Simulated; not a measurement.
# O_i (4-fold void) in TiO2 (Pbcn), charge −2

Aim: the structure, spin and electronic states of O_i (4-fold void) in TiO2 (Pbcn) with charge −2. The model is a cell of 96 host atoms with 1 O put in.

Program: an electronic-structure code. Level of theory: plane-wave PAW DFT, r2SCAN and PBEsol; relaxation and single points of a defect supercell at fixed charge in a uniform background. Results are calculated unless marked as measured.

## Step 1: Set-up

The cell holds 97 atoms: 32 Ti and 65 O. Its edges and angles: a = 9.092 Å, b = 11.028 Å, c = 9.789 Å, α = 90.0°, β = 90.0°, γ = 90.0°. It derives from TiO2 (space group Pbcn). Nearest the centre at fractional (0.312, 0.062, 0.378): O97 at 0.00 Å, O23 at 1.72 Å, O31 at 1.72 Å, O9 at 1.73 Å, Ti52 at 1.73 Å, O12 at 2.29 Å, O30 at 2.38 Å, O10 at 2.44 Å. The cell carries charge −2.

The host's dielectric constants go in as inputs: (8.12, 6.56, 7.66) for the electrons alone, (96.87, 32.60, 88.33) with the ions, computed on the host (DFPT, PBEsol, on the r2SCAN cell), and a cell off the functional's own equilibrium shifts the ionic part.

The cell's shortest repeat is 9.1 Å.

Spin is on, and the cell's moment is fixed at 2 μB.

## Step 2: Geometry, r2SCAN

Each atom starts 0.05 Å or so off its site in a random direction. Forces are taken at one point at (¼, ¼, ¼). The cell holds 2 electrons more than the neutral one, with a uniform background that keeps it neutral on the whole. The moment is locked at 2 μB to get this spin state; other moments, where tried, are runs of their own.

Input file qm2_M2.relax/input.yaml:

```yaml
crystal:
  lattice:
    - [9.09219236, 0.0, 0.0]
    - [0.0, 11.02767219, 0.0]
    - [0.0, 0.0, 9.78926936]
  atoms:
    - { symbol: Ti, position: [0.25, 0.33790918, 0.375] }
    - { symbol: Ti, position: [0.0, 0.41209082, 0.125] }
    - { symbol: Ti, position: [0.25, 0.16209082, 0.125] }
    - { symbol: Ti, position: [0.0, 0.08790918, 0.375] }
    - { symbol: O, position: [0.36443544, 0.30908056, 0.04041664] }
    - { symbol: O, position: [0.11443544, 0.44091944, 0.45958336] }
    - { symbol: O, position: [0.38556456, 0.44091944, 0.29041664] }
    - { symbol: O, position: [0.13556456, 0.30908056, 0.20958336] }
    - { symbol: O, position: [0.36443544, 0.19091944, 0.29041664] }
    - { symbol: O, position: [0.11443544, 0.05908056, 0.20958336] }
    - { symbol: O, position: [0.38556456, 0.05908056, 0.04041664] }
    - { symbol: O, position: [0.13556456, 0.19091944, 0.45958336] }
[... 2 atom lines left out ...]
    - { symbol: Ti, position: [0.25, 0.16209082, 0.625] }
[... 1 atom line left out ...]
    - { symbol: O, position: [0.36443544, 0.30908056, 0.54041664] }
[... 2 atom lines left out ...]
    - { symbol: O, position: [0.13556456, 0.30908056, 0.70958336] }
    - { symbol: O, position: [0.36443544, 0.19091944, 0.79041664] }
    - { symbol: O, position: [0.11443544, 0.05908056, 0.70958336] }
    - { symbol: O, position: [0.38556456, 0.05908056, 0.54041664] }
    - { symbol: O, position: [0.13556456, 0.19091944, 0.95958336] }
    - { symbol: Ti, position: [0.25, 0.83790918, 0.375] }
    - { symbol: Ti, position: [0.0, 0.91209082, 0.125] }
[... 2 atom lines left out ...]
    - { symbol: O, position: [0.36443544, 0.80908056, 0.04041664] }
    - { symbol: O, position: [0.11443544, 0.94091944, 0.45958336] }
    - { symbol: O, position: [0.38556456, 0.94091944, 0.29041664] }
    - { symbol: O, position: [0.13556456, 0.80908056, 0.20958336] }
    - { symbol: O, position: [0.36443544, 0.69091944, 0.29041664] }
[... 2 atom lines left out ...]
    - { symbol: O, position: [0.13556456, 0.69091944, 0.45958336] }
[... 1 atom line left out ...]
    - { symbol: Ti, position: [0.0, 0.91209082, 0.625] }
[... 2 atom lines left out ...]
    - { symbol: O, position: [0.36443544, 0.80908056, 0.54041664] }
    - { symbol: O, position: [0.11443544, 0.94091944, 0.95958336] }
    - { symbol: O, position: [0.38556456, 0.94091944, 0.79041664] }
    - { symbol: O, position: [0.13556456, 0.80908056, 0.70958336] }
[... 7 atom lines left out ...]
    - { symbol: Ti, position: [0.5, 0.08790918, 0.375] }
[... 3 atom lines left out ...]
    - { symbol: O, position: [0.63556456, 0.30908056, 0.20958336] }
    - { symbol: O, position: [0.86443544, 0.19091944, 0.29041664] }
    - { symbol: O, position: [0.61443544, 0.05908056, 0.20958336] }
[... 1 atom line left out ...]
    - { symbol: O, position: [0.63556456, 0.19091944, 0.45958336] }
[... 9 atom lines left out ...]
    - { symbol: O, position: [0.61443544, 0.05908056, 0.70958336] }
    - { symbol: O, position: [0.88556456, 0.05908056, 0.54041664] }
[... 1 atom line left out ...]
    - { symbol: Ti, position: [0.75, 0.83790918, 0.375] }
    - { symbol: Ti, position: [0.5, 0.91209082, 0.125] }
[... 3 atom lines left out ...]
    - { symbol: O, position: [0.61443544, 0.94091944, 0.45958336] }
    - { symbol: O, position: [0.88556456, 0.94091944, 0.29041664] }
    - { symbol: O, position: [0.63556456, 0.80908056, 0.20958336] }
[... 5 atom lines left out ...]
    - { symbol: Ti, position: [0.5, 0.91209082, 0.625] }
[... 10 atom lines left out ...]
    - { symbol: O, position: [0.312369, 0.062218, 0.378465] }
  host:
    repeats: [2, 2, 2]
    atoms:
      - { symbol: Ti, position: [0.5, 0.67581836, 0.75] }
      - { symbol: Ti, position: [0.0, 0.82418164, 0.25] }
      # ... 10 more atoms of the perfect host
total_charge: -2
basis:
  ecutwfc: 500
  xc_grid: 2
hamiltonian:
  xc: r2scan
  pseudopotentials: { kind: paw, paw: { folder: soft_1 } }
kpoints:
  mp_grid: { grid: [1, 1, 1], shift: [0.25, 0.25, 0.25] }
magnetization:
  spin_polarized: true
  initial_magnetization: 2
  spin_locking: { lock_magnetization: hard }
scf:
  occupations: { method: fixed }
  max_iter: 100
output:
  forces: true
  charged_corrections:
    epsilon: [8.12, 6.56, 7.66]
    static_epsilon: [96.87, 32.6, 88.33]
    defect_position: [0.312369, 0.062218, 0.378465]
relax:
  f_tol: 0.02
  max_steps: 80
  random_displacement: { amplitude: 0.05, seed: 7151 }
checkpoint:
  write: "../qm2_M2.relax.run"
  compress: false
  write_wavefunctions: true
  write_every: 100000
```

Launch:

```sh
$ dft run input.yaml --threads 10 --pin off --max-ram 37683MiB --backend cuda --events-out ev --progress --plain --runs-dir out
```

Numbers of over 12 decimals in the logs are rounded to 6 here.

The program printed:

```text
[... repeated set-up lines and file paths are left out, and long positions are rounded to six places ...]
Warning: This run holds its total moment fixed (magnetization.spin_locking.lock_magnetization: hard) and mixes its density by anderson or broyden (scf.mixing.algorithm, typed or taken by auto). [...]
Engine: dft, x86_64-unknown-linux-gnu
Pseudopotentials: kind: paw
Pseudopotential: Ti, paw, valence charge 12, recommended cutoff 500 eV (meta_gga), soft_1/Ti.paw
Pseudopotential: O, paw, valence charge 6, recommended cutoff 500 eV (meta_gga), soft_1/O.paw
Functional definition: r2SCAN
  parameter k0 = 0.174
  parameter k1 = 0.065
  parameter a1 = 4.9479
  exchange = r2scan_x(k0 = k0, k1 = k1, a1 = a1)
  correlation = r2scan_c
device memory: the entry about to start is reckoned to put 9.2 GiB on a device that reports 78.6 GiB free
GPU FFT provider: cuFFT
GPU libraries: cuBLAS 13.8.2, cuFFT 12.4.0, cuSOLVER 12.3.4
Crystal: 97 atoms, lattice volume = 981.528 Å³
Basis set: ecut = 500 eV, 24899 PW (Γ), exchange–correlation on 144×162×144 points (8 copies of the dense FFT grid, shifted against one another)
Bands: 486, of which v1, the nominal top of the filled ones, is band 388 counted from 1 (387 counted from 0)
Symmetry: 1 space group operations
k-points: 1
Non-local potential: Ti, projectors of the file, l = 0: 3, l = 1: 2, l = 2: 3, l = 3: 1
Non-local potential: O, projectors of the file, l = 0: 2, l = 1: 2, l = 2: 1
PAW form: soft (Blöchl's): semilocal exchange-correlation on the pseudo side does not see the compensation charge
PAW frozen core: Ti, regenerated for the run's functional (the file was generated under x = pbe(κ = 0.804, μ = 0.219515), c = pbe(β = 0.066725))
PAW frozen core: O, regenerated for the run's functional (the file was generated under x = pbe(κ = 0.804, μ = 0.219515), c = pbe(β = 0.066725))
PAW one-centre angular grid: Ti, 590 points (default); XC on 160 Gauss nodes
PAW one-centre angular grid: O, 302 points (default); XC on 160 Gauss nodes
Initial density: superposition of atomic densities (chi_scale 0.1, normalization cell, long waves kept (reshape's long-wave potential 0.28 eV rms))
Starting moments: Σ|m| = 2 μB on 97 of 97 sites
Initial wavefunctions: pseudopotential atomic-orbital guess
GPU buffer pool allocated for 419904 grid points (all kernels)
GPU transforms: local potential and band sums: pruned to the plane-wave sphere, on 72×81×72
Functional: x = r2scan, c = r2scan; τ floored in thin density (d = 2e-4 eV/Å³)
SCF iter   1: F=—  HF=-117216.096695 eV  |F-HF|=—  |Δ(HF+E_count)|=         —  Δρ=4.54e-2 (↑4.42e-2 ↓4.54e-2)  dr2=1.16e2  dr2_τ=2.84e0  dr2_m=1.56e-1  M=2.000 μB ∫|m|=2.038 μB  β_m=1.20  ethr=3.10e-3  ⟨swp⟩=3.0  Hψ=2650  notcnv=0  defer=168
preconditioner: auto → Resta (q_TF=auto, 2.624 Å⁻¹)  ε∞=7.1  [insulator: Δε(μ)=0.026 eV  Ē_g=10.940 eV  n_scr=286 (ndim 8)  ℏωp=27.0 eV  f_vac=0.000  ε∞_Penn≈7.1]
spin=Collinear: Resta preconditioning applied to the charge; magnetization (m = ρ↑ − ρ↓) channel mixes plain (no charge-response kernel on spin).
SCF iter   2: F=—  HF=-117212.362404 eV  |F-HF|=—  |Δ(HF+E_count)|=    3.73e0  Δρ=3.00e-2 (↑3.00e-2 ↓2.52e-2)  dr2=2.43e1  dr2_τ=6.90e-1  dr2_m=5.53e-1  M=2.000 μB ∫|m|=2.265 μB  β_m=1.20  ethr=3.10e-3  ⟨swp⟩=4.0  Hψ=1597  notcnv=0  defer=169  κ⁻¹=1.0e0(r=1)
SCF iter   3: F=—  HF=-117213.435548 eV  |F-HF|=—  |Δ(HF+E_count)|=    1.07e0  Δρ=1.79e-2 (↑1.79e-2 ↓1.78e-2)  dr2=9.12e0  dr2_τ=1.63e-1  dr2_m=3.86e-2  M=2.000 μB ∫|m|=2.226 μB  β_m=1.20  ethr=3.10e-3  ⟨swp⟩=2.5  Hψ=1536  notcnv=0  defer=157  κ⁻¹=6.2e-2(r=2)
SCF iter   4: F=—  HF=-117214.854995 eV  |F-HF|=—  |Δ(HF+E_count)|=    1.42e0  Δρ=1.20e-2 (↑1.20e-2 ↓1.15e-2)  dr2=4.01e0  dr2_τ=6.27e-2  dr2_m=3.05e-2  M=2.000 μB ∫|m|=2.349 μB  β_m=1.20  ethr=1.18e-3  ⟨swp⟩=3.0  Hψ=1125  notcnv=0  defer=177  κ⁻¹=1.2e-2(r=3)
SCF iter   5: F=—  HF=-117215.308364 eV  |F-HF|=—  |Δ(HF+E_count)|=   4.53e-1  Δρ=6.67e-3 (↑6.64e-3 ↓6.67e-3)  dr2=1.25e0  dr2_τ=2.17e-2  dr2_m=5.63e-3  M=2.000 μB ∫|m|=2.496 μB  β_m=1.20  ethr=5.16e-4  ⟨swp⟩=2.0  Hψ=1333  notcnv=0  defer=163  κ⁻¹=5.2e-3(r=4)
SCF iter   6: F=—  HF=-117215.512525 eV  |F-HF|=—  |Δ(HF+E_count)|=   2.04e-1  Δρ=3.04e-3 (↑3.04e-3 ↓2.50e-3)  dr2=2.31e-1  dr2_τ=4.61e-3  dr2_m=9.80e-3  M=2.000 μB ∫|m|=2.651 μB  β_m=1.20  ethr=1.62e-4  ⟨swp⟩=3.0  Hψ=1349  notcnv=0  defer=190  κ⁻¹=8.0e-4(r=5)
SCF iter   7: F=—  HF=-117215.548831 eV  |F-HF|=—  |Δ(HF+E_count)|=   3.63e-2  Δρ=1.68e-3 (↑1.68e-3 ↓1.59e-3)  dr2=6.31e-2  dr2_τ=1.59e-3  dr2_m=2.70e-3  M=2.000 μB ∫|m|=2.712 μB  β_m=1.20  ethr=2.98e-5  ⟨swp⟩=3.5  Hψ=1591  notcnv=0  defer=191  κ⁻¹=5.9e-4(r=6)
SCF iter   8: F=—  HF=-117215.562473 eV  |F-HF|=—  |Δ(HF+E_count)|=   1.36e-2  Δρ=1.24e-3 (↑1.11e-3 ↓1.24e-3)  dr2=2.84e-2  dr2_τ=7.60e-4  dr2_m=1.33e-3  M=2.000 μB ∫|m|=2.769 μB  β_m=1.20  ethr=8.14e-6  ⟨swp⟩=2.5  Hψ=1820  notcnv=0  defer=185  κ⁻¹=9.9e-5(r=7)
SCF iter   9: F=—  HF=-117215.581854 eV  |F-HF|=—  |Δ(HF+E_count)|=   1.94e-2  Δρ=8.92e-4 (↑7.14e-4 ↓8.92e-4)  dr2=1.51e-2  dr2_τ=3.23e-4  dr2_m=9.37e-4  M=2.000 μB ∫|m|=2.841 μB  β_m=1.20  ethr=3.66e-6  ⟨swp⟩=3.0  Hψ=1597  notcnv=0  defer=192  κ⁻¹=2.1e-5(r=8)
SCF iter  10: F=—  HF=-117215.595968 eV  |F-HF|=—  |Δ(HF+E_count)|=   1.41e-2  Δρ=5.46e-4 (↑4.95e-4 ↓5.46e-4)  dr2=6.04e-3  dr2_τ=1.35e-4  dr2_m=7.42e-4  M=2.000 μB ∫|m|=2.927 μB  β_m=1.20  ethr=1.94e-6  ⟨swp⟩=3.5  Hψ=1837  notcnv=0  defer=192  κ⁻¹=1.7e-4(r=8)
SCF iter  11: F=—  HF=-117215.598218 eV  |F-HF|=—  |Δ(HF+E_count)|=   2.25e-3  Δρ=4.37e-4 (↑3.94e-4 ↓4.37e-4)  dr2=4.27e-3  dr2_τ=6.83e-5  dr2_m=3.63e-4  M=2.000 μB ∫|m|=2.957 μB  β_m=1.20  ethr=7.79e-7  ⟨swp⟩=3.0  Hψ=1610  notcnv=0  defer=192  κ⁻¹=1.2e-4(r=8)
SCF iter  12: F=—  HF=-117215.602089 eV  |F-HF|=—  |Δ(HF+E_count)|=   3.87e-3  Δρ=3.43e-4 (↑3.43e-4 ↓3.15e-4)  dr2=2.78e-3  dr2_τ=4.47e-5  dr2_m=3.27e-4  M=2.000 μB ∫|m|=3.004 μB  β_m=1.20  ethr=5.51e-7  ⟨swp⟩=4.0  Hψ=1962  notcnv=0  defer=192  κ⁻¹=9.0e-5(r=8)
SCF iter  13: F=—  HF=-117215.604547 eV  |F-HF|=—  |Δ(HF+E_count)|=   2.46e-3  Δρ=2.09e-4 (↑1.67e-4 ↓2.09e-4)  dr2=9.37e-4  dr2_τ=1.14e-5  dr2_m=6.41e-5  M=2.000 μB ∫|m|=3.047 μB  β_m=1.20  ethr=3.58e-7  ⟨swp⟩=3.5  Hψ=1761  notcnv=0  defer=192  κ⁻¹=1.4e-4(r=8)
SCF iter  14: F=—  HF=-117215.606020 eV  |F-HF|=—  |Δ(HF+E_count)|=   1.47e-3  Δρ=1.20e-4 (↑1.14e-4 ↓1.20e-4)  dr2=3.33e-4  dr2_τ=3.62e-6  dr2_m=1.36e-5  M=2.000 μB ∫|m|=3.080 μB  β_m=1.20  ethr=1.21e-7  ⟨swp⟩=3.5  Hψ=2019  notcnv=0  defer=192  κ⁻¹=3.6e-4(r=8)
[...]
SCF iter   5: F=—  HF=-117222.497334 eV  |F-HF|=—  |Δ(HF+E_count)|=   6.87e-3  Δρ=1.87e-5 (↑1.87e-5 ↓1.65e-5)  dr2=9.70e-6  dr2_τ=1.98e-7  dr2_m=4.92e-7  M=2.000 μB ∫|m|=2.243 μB  β_m=1.20  ethr=6.97e-9  ⟨swp⟩=2.0  Hψ=1522  notcnv=0  defer=166  κ⁻¹=1.6e-3(r=4)
SCF iter   6: F=—  HF=-117222.497335 eV  |F-HF|=—  |Δ(HF+E_count)|=   8.64e-7  Δρ=1.05e-5 (↑1.05e-5 ↓9.54e-6)  dr2=2.77e-6  dr2_τ=5.18e-8  dr2_m=4.95e-8  M=2.000 μB ∫|m|=2.243 μB  β_m=1.20  ethr=1.25e-9  ⟨swp⟩=2.5  Hψ=1531  notcnv=0  defer=166  κ⁻¹=3.4e-4(r=5)
SCF iter   7: F=—  HF=-117222.497335 eV  |F-HF|=—  |Δ(HF+E_count)|=   1.35e-7  Δρ=6.86e-6 (↑6.86e-6 ↓6.82e-6)  dr2=9.93e-7  dr2_τ=2.43e-8  dr2_m=1.46e-8  M=2.000 μB ∫|m|=2.243 μB  β_m=1.20  ethr=3.57e-10  ⟨swp⟩=2.0  Hψ=1522  notcnv=0  defer=166  κ⁻¹=1.8e-4(r=6)
SCF iter   8: F=—  HF=-117222.497335 eV  |F-HF|=—  |Δ(HF+E_count)|=   2.15e-7  Δρ=4.80e-6 (↑4.80e-6 ↓3.90e-6)  dr2=4.51e-7  dr2_τ=1.05e-8  dr2_m=1.68e-8  M=2.000 μB ∫|m|=2.243 μB  β_m=1.20  ethr=1.28e-10  ⟨swp⟩=2.0  Hψ=1520  notcnv=0  defer=166  κ⁻¹=2.4e-5(r=7)
SCF iter   9: F=—  HF=-117222.497335 eV  |F-HF|=—  |Δ(HF+E_count)|=   6.77e-8  Δρ=2.67e-6 (↑2.67e-6 ↓2.10e-6)  dr2=1.31e-7  dr2_τ=3.77e-9  dr2_m=8.52e-9  M=2.000 μB ∫|m|=2.243 μB  β_m=1.20  ethr=5.81e-11  ⟨swp⟩=2.0  Hψ=1522  notcnv=0  defer=166  κ⁻¹=1.4e-5(r=8)
SCF iter  10: F=-117222.497335 eV  HF=-117222.497335 eV  |F-HF|=7.67e-9  |Δ(HF+E_count)|=   3.68e-8  Δρ=1.40e-6 (↑1.40e-6 ↓1.03e-6)  dr2=4.20e-8  dr2_τ=9.84e-10  dr2_m=2.20e-9  M=2.000 μB ∫|m|=2.243 μB  ethr=1.29e-11  ⟨swp⟩=4.0  Hψ=2481  notcnv=0
SCF 16 converged in 10 iterations: F = -117222.497335 eV  dr2 = 4.20e-8
relax step  16: F+E_penalty+E_count = -117222.49733496 eV  Δ(F+E_penalty+E_count) = -5.349e-4 eV  max|allowed force component| = 8.111e-3 eV/Å  Δτ_max = 0.0050 Å  (10 SCF iters, accepted)
NSCF: frozen V_eff on 1 k-points
the band table was solved once a step of the walk had ended and its energy, with any forces and stress, was formed, with the checks that follow a solve (4472 applications of the Hamiltonian). They found nothing against the state; [...]
iter 1 solved again at ethr=5.36e-12 eV; its pass at ethr=3.10e-3 eV (dr2=4.16e-8 eV) is discarded
SCF iter   1: F=—  HF=-117222.497335 eV  |F-HF|=—  |Δ(HF+E_count)|=         —  Δρ=1.40e-6 (↑1.40e-6 ↓1.03e-6)  dr2=4.20e-8  dr2_τ=9.84e-10  dr2_m=2.20e-9  M=2.000 μB ∫|m|=2.243 μB  β_m=1.20  ethr=5.36e-12  ⟨swp⟩=2.0  Hψ=3470  notcnv=0
SCF iter   2: F=-117222.497335 eV  HF=-117222.497335 eV  |F-HF|=2.20e-9  |Δ(HF+E_count)|=   3.81e-9  Δρ=7.94e-7 (↑7.59e-7 ↓7.94e-7)  dr2=1.80e-8  dr2_τ=3.43e-10  dr2_m=5.29e-11  M=2.000 μB ∫|m|=2.243 μB  ethr=5.36e-12  ⟨swp⟩=3.0  Hψ=2359  notcnv=0
SCF 17 converged in 2 iterations: F = -117222.497335 eV  dr2 = 1.80e-8
NSCF: frozen V_eff on 1 k-points
the band table was solved once a step of the walk had ended and its energy, with any forces and stress, was formed, with the checks that follow a solve (3575 applications of the Hamiltonian). They found nothing against the state; [...]
SCF converged after 2 iterations
Stability not checked: this state was not tested for a lower state beside it, because the mixer in use, unlike msr1, does not test its closes by its own steps (another_mixer; see scf.mixing.algorithm and scf.lower_state_search)
Magnetization: 2.0000 μB (389.0000 up, 387.0000 down)
Absolute magnetization: 2.2417 μB (∫|ρ↑−ρ↓|, with the PAW one-centre terms)
Spin contamination: 0.0131 ħ² per cell (⟨S²⟩ above its minimum at these occupations)
Per-site moments (μB) at R_I (Å): [(0.246401, 0.804742), (0.018180, 0.764656), (0.220692, 0.796988), [... 94 left out ...]
Free energy (F): -117222.497335 eV
Harris-Foulkes:  -117222.497335 eV  (|F-HF|=2.20e-9)
Internal energy: -117222.497335 eV  (E = F + TS)
E sigma→0 (E₀):  -117222.497335 eV
Fermi energy:    11.226370 (↑ 11.489418, ↓ 8.828479) eV
--- Per-component energies (eV) ---
  E_band       = -6721.467887
  E_kinetic    = 20017.080652
  E_local      = -49502.746125  (includes V_loc(G=0)·N_el)
  E_nonlocal   = 5158.365938
  E_hartree    = 18631.415886
  E_xc         = -8281.339362
  E_vxc        = -11898.761762  (∫ρ·V_xc dr)
  E_paw        = -44244.464708  (= ΣΔE_a)
  E_vpaw       = -8518.470432  (= ΣTr[D̂ρ^β])
  E_aug_tail   = 0.016964  (compensation charges beyond the density's cutoff)
  E_vtau       = 760.214792  (kinetic-family band-sum trace: ∫τ·v_τ [+ j·A + Jᵃ·Aᵃ] dr)
  E_ewald      = -58990.639803
  E_core_change = -10.186777  (= ΣΔE_core)
  E_smearing   = -0.000000  (= −TS)
  E_closure    = 0.000000  (closes the sum)
  E_deformation_potential = -38.491099  (in the stress; not in F)
  Σ components = -117222.497335   (vs F -117222.497335, Δ=0.00e0)
--- Forces (eV/Å), atoms counted from 1 ---
  atom   1  Ti    -0.00015276    -0.00480694    -0.00050720
  atom   2  Ti     0.00570006    -0.00624635     0.00005396
  [... 6 atoms left out ...]
  atom   9  O     -0.00787133    -0.00395068     0.00476873
  atom  10  O     -0.00104045    -0.00079679     0.00103215
  [... 1 atom left out ...]
  atom  12  O      0.00256564     0.00214443     0.00125591
  [... 2 atoms left out ...]
  atom  15  Ti    -0.00600795    -0.00331788     0.00108340
  [... 7 atoms left out ...]
  atom  23  O      0.00025209     0.00033477     0.00041947
  [... 1 atom left out ...]
  atom  25  Ti     0.00362313     0.00068118    -0.00102179
  [... 4 atoms left out ...]
  atom  30  O     -0.00057970    -0.00025622     0.00120450
  atom  31  O     -0.00080303    -0.00026049     0.00043220
  [... 20 atoms left out ...]
  atom  52  Ti    -0.00264076     0.00218299    -0.00184486
  [... 44 atoms left out ...]
  atom  97  O      0.00810129     0.00515240    -0.00797011
  max |Σ_I F_I| component: 1.27e-2 eV/Å
--- Charged-cell corrections in eV (Makov–Payne, q = -2.000 e, ε = [96.870, 32.600, 88.330]) ---
  F (periodic)     = -117222.497335  (uncorrected; the corrections below are reported, never added to it)
  E_corr1          = +0.101681  (monopole, q²α_M/2ε̄L, of the cell on which ε is isotropic)
  F Makov-Payne    = -117222.395654  (F + E_corr1; no measured alignment; for a localised charge, not one spread in a band: unchecked)
  no potential alignment in this run, which stands beside a crystal: run the host's input off dft write-host-input, and read the two finished runs by dft place-levels (neither reads a slab, a wire or a sheet, whose cell leaves a vacuum)
--- Band table (eV) ---
  k-point 0 ↑: bands = ["-49.9653", "-49.9085", "-49.9057", "-49.9032", [... 478 left out ...] "13.7855", "14.0771", "14.1974", "14.3164"]
  k-point 0 ↓: bands = ["-49.9331", "-49.9040", "-49.8999", "-49.8982", [... 478 left out ...] "14.0152", "14.2393", "14.2701", "14.3688"]
--- Relaxed structure (16 steps of the walk, 15 accepted, 0 SCFs on fresh bases) ---
  F+E_penalty+E_count = -117222.49733496 eV   max|allowed force component| = 8.111e-3 eV/Å
  atoms:
    - { symbol: Ti, position: [0.260490, 0.320962, 0.369514] }
    - { symbol: Ti, position: [-0.003235, 0.411383, 0.126091] }
    [... 6 atoms left out ...]
    - { symbol: O, position: [0.438513, 0.236880, 0.255668] }
    - { symbol: O, position: [0.098501, 0.056270, 0.201734] }
    [... 1 atom left out ...]
    - { symbol: O, position: [0.111746, 0.196618, 0.479702] }
    [... 2 atoms left out ...]
    - { symbol: Ti, position: [0.247484, 0.158970, 0.629371] }
    [... 7 atoms left out ...]
    - { symbol: O, position: [0.387697, 0.057233, 0.548967] }
    [... 1 atom left out ...]
    - { symbol: Ti, position: [0.250734, 0.834617, 0.377599] }
    [... 4 atoms left out ...]
    - { symbol: O, position: [0.116008, 0.941038, 0.460428] }
    - { symbol: O, position: [0.388800, 0.934681, 0.292055] }
    [... 20 atoms left out ...]
    - { symbol: Ti, position: [0.491694, 0.090514, 0.371306] }
    [... 44 atoms left out ...]
    - { symbol: O, position: [0.288571, 0.140391, 0.332419] }
```

Run time: 32 s. Hardware: 1 × NVIDIA H100 80GB HBM3 with 10 threads of AMD EPYC 7R13 (Zen 3), shared host; peak memory 3 GiB.

[end of part 1 of 2]

[Logs are printed without paths, hosts, clocks, repeated set-up lines and the standing remarks that a program may print on its own settings, such as how far it seeks lower states.]

[Hosts, paths, dates, database ids (printed as entryN), source tags and the programs' standing remarks are cut or masked in the printed files.]

[A defect's name tells the site on which it was built; relaxed atoms can leave that site.]

[For some hosts the program warned that the k-mesh of the response run may be too coarse for force constants and the static dielectric constant; such warnings are not shown here.]
